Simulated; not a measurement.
Consider EuZnGe, space group P6_3/mmc.

```yaml
crystal:
  lattice:
    - [4.28011, 0.00000, 0.00000]
    - [-2.14005, 3.70668, 0.00000]
    - [0.00000, 0.00000, 8.66232]
  atoms:
    - { symbol: Eu, position: [0.00000, 0.00000, 0.50000] }
    - { symbol: Eu, position: [0.00000, 0.00000, 0.00000] }
    - { symbol: Zn, position: [0.66667, 0.33333, 0.75000] }
    - { symbol: Zn, position: [0.33333, 0.66667, 0.25000] }
    - { symbol: Ge, position: [0.66667, 0.33333, 0.25000] }
    - { symbol: Ge, position: [0.33333, 0.66667, 0.75000] }
```

Level of theory: PBE with U = 6 eV on Eu f; plane-wave spin-polarised DFT, collinear, default PAW files, self-consistent single point. Settings: cutoff 420 eV, 10×10×6 k-mesh, Fermi-Dirac occupations, smearing width 0.1 eV, search for lower states off, initial order ferro ++, supercell matrix ([1, 0, 0], [0, 1, 0], [0, 0, 1]), start orbitals atoms, starting moments 7 7 0 0 0 0 μB. The run is spin-polarised. Functional: PBE with U = 6 eV on Eu f. The cell is a computed entry of a database, at its computed volume; whether it is the phase that this substance takes at low temperature was not checked, so the results belong to this structure alone. The program's own search for lower states was off in the run that this rests on. The 4f shell is half filled, so it carries no orbital moment to first order.

What does the calculation give for the site moment?

By Hund's rule a half-filled 4f shell holds seven parallel spins, so Eu carries about 7 μB. The site moments add up to 13.77 μB, near the cell's 14.14 μB; the rest lies between the atoms. Symmetry leaves 3 kinds of site among the 6 atoms, and equivalent atoms carry values of equal size. Of the site moment by atom, the largest in size is 6.92 μB, on Eu1.

Site moment by atom:

| atom | site moment (μB) |
| --- | --- |
| Eu1 | 6.92 |
| Eu2 | 6.92 |
| Zn3 | 0.00 |
| Zn4 | 0.00 |
| Ge5 | -0.04 |
| Ge6 | -0.04 |

The run (SCF, PBE+U, spin-polarised, EuZnGe, 6 atoms, k-mesh 10×10×6, cutoff 420 eV) took 48 s on 4 threads of Arm Neoverse N1, shared host.

[Logs and program files are shortened in this print: banners, set-up blocks, solver, clock and traceback lines can be left out without a mark of their own.]

[Logs are printed without paths, hosts, clocks, repeated set-up lines and the standing remarks that a program may print on its own settings, such as how far it seeks lower states.]

[Hosts, paths, dates, database ids (printed as entryN), source tags and the programs' standing remarks are cut or masked in the printed files.]

[Where a cell is said to come from a database of computed structures, the database is the Materials Project.]
